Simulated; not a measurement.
# V_O in SrO (Fm-3m), charge +1, part 2 of 2

Aim: the structure, spin and electronic states of V_O in SrO (Fm-3m) with charge +1. The model is a cell of 36 host atoms with 1 O taken out.

Plane-wave PAW DFT, r2SCAN; relaxation and single points of a defect supercell at fixed charge in a uniform background.

So far: Starting point; Relaxation, r2SCAN.

**3. Single point**

Level of this step: plane-wave PAW DFT, r2SCAN; single point of a charged defect supercell on the structure relaxed with r2SCAN; PAW set soft_1.

The relaxed structure is kept and the sampling changed to a 2×2×2 shifted mesh. This run also reports how far each state near the gap is spread, and the spin density at the nuclei.

The sampling is now a 2×2×2 shifted mesh.

Contents of qp1_M1.point/input.yaml:

```yaml
crystal:
  checkpoint: "../qp1_M1.relax.run"
  host: checkpoint
total_charge: 1
basis:
  ecutwfc: 500
  xc_grid: 2
hamiltonian:
  xc: r2scan
  pseudopotentials: { kind: paw, paw: { folder: soft_1 } }
kpoints:
  mp_grid: { grid: [2, 2, 2], shift: [0.5, 0.5, 0.5] }
magnetization:
  spin_polarized: true
  initial_magnetization: 1
  spin_locking: { lock_magnetization: hard }
scf:
  occupations: { method: fermi_dirac, width: 0.01 }
  max_iter: 60
output:
  forces: true
  eigenvalues: true
  charged_corrections:
    epsilon: 3.86
    static_epsilon: 21.43
    defect_position: [0.5, 0.333333, 0.666667]
  eigenstates: { localisation: true }
  populations: true
  efg: {}
checkpoint:
  read: "../qp1_M1.relax.run"
  write: "../qp1_M1.point.run"
  compress: false
  write_wavefunctions: false
  write_every: 100000
```

Launch:

```sh
> dft run input.yaml --threads 4 --pin off --max-ram 7536MiB --backend cpu --events-out ev --progress --plain --runs-dir out
```

Numbers of over 12 decimals in the logs are rounded to 6 here.

Output:

```text
[...]
crystal.checkpoint: the structure is that of <dir>, a `relax` run, at its step 4: its result, under r2scan at a charge of 1 e; 35 atoms read, 0 with a starting moment; crystal.structure_sha256 for this input is
Sr: output.efg is read without spin–orbit coupling, which moves field gradients at and beside such atoms by some per cent and up to a factor of two; PAW files take it under magnetization.noncollinear and magnetization.spin_orbit
[...]
Crystal: 35 atoms, lattice volume = 618.344 Å³
Basis set: ecut = 500 eV, 15681 PW (Γ), exchange–correlation on 108×160×160 points (8 copies of the dense FFT grid, shifted against one another)
Bands: 176, of which v1, the nominal top of the filled ones, is band 141 counted from 1 (140 counted from 0)
Symmetry: 1 space group operations
[...]
k-points: 4 of 8 (time reversal used)
[...]
Stability of the state it starts from, as read at its close in the collinear treatment: not read, because the mixer in use, unlike msr1, does not test its closes by its own steps (another_mixer); its run was given moments
Starting moments: Σ|m| = 1 μB on 35 of 35 sites; this step starts from the density that it was given
[...]
SCF iter   9: F=-73725.184560 eV  HF=-73725.184560 eV  |F-HF|=2.12e-9  |Δ(HF+E_count)|=   3.64e-9  Δρ=3.67e-7 (↑3.67e-7 ↓3.51e-7)  dr2=1.94e-9  dr2_τ=4.18e-11  dr2_m=1.09e-10  M=1.000 μB ∫|m|=1.034 μB  ethr=6.94e-12  ⟨swp⟩=3.5  Hψ=3935  notcnv=0
SCF 1 converged in 9 iterations: F = -73725.184560 eV  dr2 = 1.94e-9
[...]
this state was not tested for a lower state beside it, because the mixer in use, unlike msr1, does not test its closes by its own steps (another_mixer; see scf.mixing.algorithm and scf.lower_state_search)
SCF converged after 9 iterations
Magnetization: 1.0000 μB (141.0000 up, 140.0000 down)
Absolute magnetization: 1.0326 μB (∫|ρ↑−ρ↓|, with the PAW one-centre terms)
[...]
Per-site moments (μB) at R_I (Å): [(-2.8614854741192366e-5, 1.057245), (0.011642, 1.019075), (-0.000156092, 1.061869), [... 32 left out ...]
Free energy (F): -73725.184560 eV
[...]
Internal energy: -73725.184560 eV  (E = F + TS)
E sigma→0 (E₀):  -73725.184560 eV
Fermi energy:    10.067963 (↑ 10.420525, ↓ 9.081597) eV
[...]
--- Forces (eV/Å), atoms counted from 1 ---
  atom   1  Sr     0.00212319    -0.00342824    -0.00362925
  atom   2  O     -0.00012506     0.00304395    -0.00265530
  [... 2 atoms left out ...]
  atom   5  Sr    -0.00053414     0.00786961     0.01498042
  [... 2 atoms left out ...]
  atom   8  O      0.00240664     0.00011747    -0.00876859
  atom   9  Sr    -0.00133258     0.01640973     0.00718141
  [... 1 atom left out ...]
  atom  11  Sr    -0.01013843     0.00306141     0.00397204
  [... 6 atoms left out ...]
  atom  18  O      0.00355748    -0.00914924    -0.00010110
  [... 2 atoms left out ...]
  atom  21  Sr     0.01106453    -0.00412950    -0.00350388
  [... 1 atom left out ...]
  atom  23  Sr     0.00236141    -0.01573939    -0.00856051
  [... 3 atoms left out ...]
  atom  27  Sr     0.00220943    -0.00851672    -0.01587272
  atom  28  O     -0.00144591    -0.00397119    -0.00440365
  [... 4 atoms left out ...]
  atom  33  O     -0.00065220    -0.00577341     0.00669880
  [... 2 atoms left out ...]
  max |Σ_I F_I| component: 3.59e-3 eV/Å
--- PAW observables at the nuclei: V_zz in 10²¹ V/m², potentials from the cell's mean, atoms counted from 1 ---
  [... 8 lines on atoms farther from the defect left out ...]
  atom   5  Sr V_zz =    +7.006191   η = 0.1586   by run symmetry: allowed
            electrostatic potential = -5510.968730 V   contact ρ = 414137.534067 e/Å³   contact ρ_s (e/Å³): all electrons +1.561932, valence +1.494097
  [... 4 lines on atoms farther from the defect left out ...]
  atom   8  O  V_zz =    +0.430483   η = 0.5043   by run symmetry: allowed
[...]
atom   9  Sr V_zz =    +7.011050   η = 0.1573   by run symmetry: allowed
[...]
atom  11  Sr V_zz =    +6.621243   η = 0.0079   by run symmetry: allowed
[...]
atom  18  O  V_zz =    +0.429952   η = 0.4995   by run symmetry: allowed
[...]
atom  21  Sr V_zz =    +6.614450   η = 0.0080   by run symmetry: allowed
[...]
atom  23  Sr V_zz =    +7.015055   η = 0.1544   by run symmetry: allowed
[...]
atom  27  Sr V_zz =    +7.009050   η = 0.1565   by run symmetry: allowed
[...]
atom  28  O  V_zz =    +0.417381   η = 0.5385   by run symmetry: allowed
[...]
atom  33  O  V_zz =    +0.403171   η = 0.6893   by run symmetry: allowed
[...]
--- Charged-cell corrections in eV (Makov–Payne, q = +1.000 e, ε = 3.860 of the electrons, 21.430 with the ions) ---
[...]
E_corr1          = +0.613977  (monopole, q²α_M/2εL)
  F Makov-Payne    = n/a  (the rows are of the electrons' constant alone; dft place-levels tells what screens the charge)
[...]
--- Band table (eV; the first three rows and the last of 8) ---
[...]
[... further k-points left out ...]
--- Löwdin populations: 35 sites ---
  site symbol       q [e]    m [muB]
     0     Sr      8.3341     0.0026
     1      O      7.3678     0.0140
  [... 2 atoms left out ...]
     4     Sr      8.3915     0.0859
  [... 2 atoms left out ...]
     7      O      7.3723     0.0063
     8     Sr      8.3914     0.0858
  [... 1 atom left out ...]
    10     Sr      8.3901     0.0825
  [... 6 atoms left out ...]
    17      O      7.3723     0.0063
  [... 2 atoms left out ...]
    20     Sr      8.3900     0.0824
  [... 1 atom left out ...]
    22     Sr      8.3914     0.0858
  [... 3 atoms left out ...]
    26     Sr      8.3914     0.0858
    27      O      7.3734     0.0063
  [... 4 atoms left out ...]
    32      O      7.3738     0.0066
  [... 2 atoms left out ...]
  spilling = 0.019009 (of n_electrons = 281.000000)
```

Run time: 3.7 min. Hardware: 4 threads of Arm Neoverse N1, shared host; peak memory 3.2 GiB.

In the SCF lines HF is the Harris–Foulkes energy and dr2 the Hartree energy of the density residual, in eV; the loop may stop once dr2 is under the threshold and the program's other checks hold. Hψ counts applications of the Hamiltonian.

Under r2SCAN at a 2×2×2 shifted mesh the largest force component on this structure is 0.02 eV/Å.

From eigenstates.tsv, first k-point; energies on the run's zero. The participation number counts the atoms that a state is spread over, of 35; bands count from 0.

```csv
spin,band,energy (eV),occupation,participation,largest share on,share
down,134,7.141,1.00,13.7,O22,0.11
down,135,7.199,1.00,16.5,O12,0.08
down,136,7.221,1.00,15.0,O31,0.11
down,137,7.242,1.00,12.4,O22,0.12
down,138,7.303,1.00,13.5,O31,0.11
down,139,7.343,1.00,16.2,O12,0.11
down,140,10.818,0.00,9.9,Sr5,0.13
down,141,11.953,0.00,27.5,Sr5,0.06
down,142,12.122,0.00,31.4,Sr11,0.05
down,143,12.188,0.00,30.6,Sr13,0.06
down,144,12.243,0.00,29.6,Sr11,0.05
up,135,7.192,1.00,16.5,O4,0.08
up,136,7.214,1.00,14.6,O31,0.12
up,137,7.237,1.00,12.3,O22,0.12
up,138,7.299,1.00,13.4,O31,0.11
up,139,7.334,1.00,16.1,O12,0.11
up,140,9.260,1.00,8.8,Sr5,0.14
up,141,11.877,0.00,23.4,Sr5,0.08
up,142,12.070,0.00,29.6,Sr11,0.06
up,143,12.132,0.00,28.1,Sr11,0.06
up,144,12.219,0.00,27.3,Sr11,0.06
up,145,12.245,0.00,27.3,Sr21,0.06
```

Under r2SCAN at the first k-point of a 2×2×2 shifted mesh, the highest filled state is spin up, spread over 9 of 35 atoms, and the lowest empty one, 1.56 eV above it, is spin down, spread over 10 of 35 atoms.

Valence electrons by atom (Löwdin), nearest atoms first, with the excess over far atoms of the same element, which can also hold differences between inequivalent host sites (the log counts sites from 0):

```csv
atom,distance from the centre (Å),electrons,excess
Sr9,2.68,8.391,0.059
Sr5,2.68,8.391,0.059
Sr27,2.69,8.391,0.059
Sr23,2.69,8.391,0.059
Sr11,2.71,8.390,0.057
Sr21,2.71,8.390,0.057
O18,3.62,7.372,0.003
O8,3.62,7.372,0.003
```

The atoms' spheres hold 0.19 of the 1 μB, none over 0.02 μB.

Isotropic hyperfine couplings from the contact spin densities (Fermi contact term with core polarisation, no dipolar part), the largest:

```csv
atom,isotope,distance from the centre (Å),contact spin density (e/Å³),A (MHz)
Sr5,87Sr,2.68,1.56,-45.0
Sr9,87Sr,2.68,1.56,-45.0
Sr23,87Sr,2.69,1.56,-44.9
Sr27,87Sr,2.69,1.56,-44.9
Sr11,87Sr,2.71,1.43,-41.3
Sr21,87Sr,2.71,1.43,-41.3
O16,17O,5.15,0.0972,-8.7
O2,17O,5.15,0.0971,-8.7
O12,17O,3.64,0.0481,-4.3
O14,17O,5.16,0.0477,-4.3
```

From the caveats of place-levels on the r2SCAN run of this state at a 2×2×2 shifted mesh, each cut to its opening words:

- charge +1 (1 μB): its alignment with the host at atomic sites is doubtful: the mean over the far sites moves by +0.1135 eV from their farther parts to their nearer, more than [...]
- charge +1 (1 μB): its displacements don't fall off away from the defect: farther atoms stand 0.018 Å off the host's places
- charge +1 (1 μB): flagged: stability check not made

**4. What came out**

* charge: +1
* total moment: 1.00 μB, locked in the input
* energy gained in the first finished relaxation of this state as set up: 0.75 eV, from the randomly displaced start
* largest displacement from the ideal sites: 0.13 Å
* atoms nearest to the centre: Sr 2.68, Sr 2.68, Sr 2.69, Sr 2.69, Sr 2.71, Sr 2.71 Å
* correction by place-levels, image charge and alignment (r2SCAN): 0.04 eV
* highest filled state at the first k-point: spin up, spread over 9 of 35 atoms
* lowest empty state at the first k-point: 1.56 eV above it, spin down, spread over 10 of 35 atoms
* largest contact hyperfine coupling: -45 MHz (87Sr, Sr5)

**Reading.** At charge +1 the cell relaxes by 0.75 eV from its start (a figure that depends in part on that start) in its first finished relaxation; after the last one (r2SCAN) atoms stand up to 0.13 Å from the ideal sites; at the first k-point the highest filled state is spread over 9 of 35 atoms and the lowest empty one lies 1.56 eV above it. place-levels (r2SCAN) holds charge +1 at 1 μB, and puts (+2/+1) at 1.50 eV and (+1/0) at 3.23 eV above the valence top, with a gap of 3.80 eV. The energy fell by 0.752 eV from the randomly displaced start; against the sites as typed, Sr21 ends farthest off, by 0.13 Å, once the mean shift is taken out. Against a neutral run at the same places, place-levels reads the difference in charge as narrow (0.76 Å where it is widest against the cell, wide from 1.03 Å); the carrier so read can be that of either run. What this leaves open: the images are only 7.3 Å apart; r2SCAN makes the gap too small and tends to spread out bound carriers.

[Logs are printed without paths, hosts, clocks, repeated set-up lines and the standing remarks that a program may print on its own settings, such as how far it seeks lower states.]

[Hosts, paths, dates, database ids (printed as entryN), source tags and the programs' standing remarks are cut or masked in the printed files.]

[A defect's name tells the site on which it was built; relaxed atoms can leave that site.]

[For some hosts the program warned that the k-mesh of the response run may be too coarse for force constants and the static dielectric constant; such warnings are not shown here.]
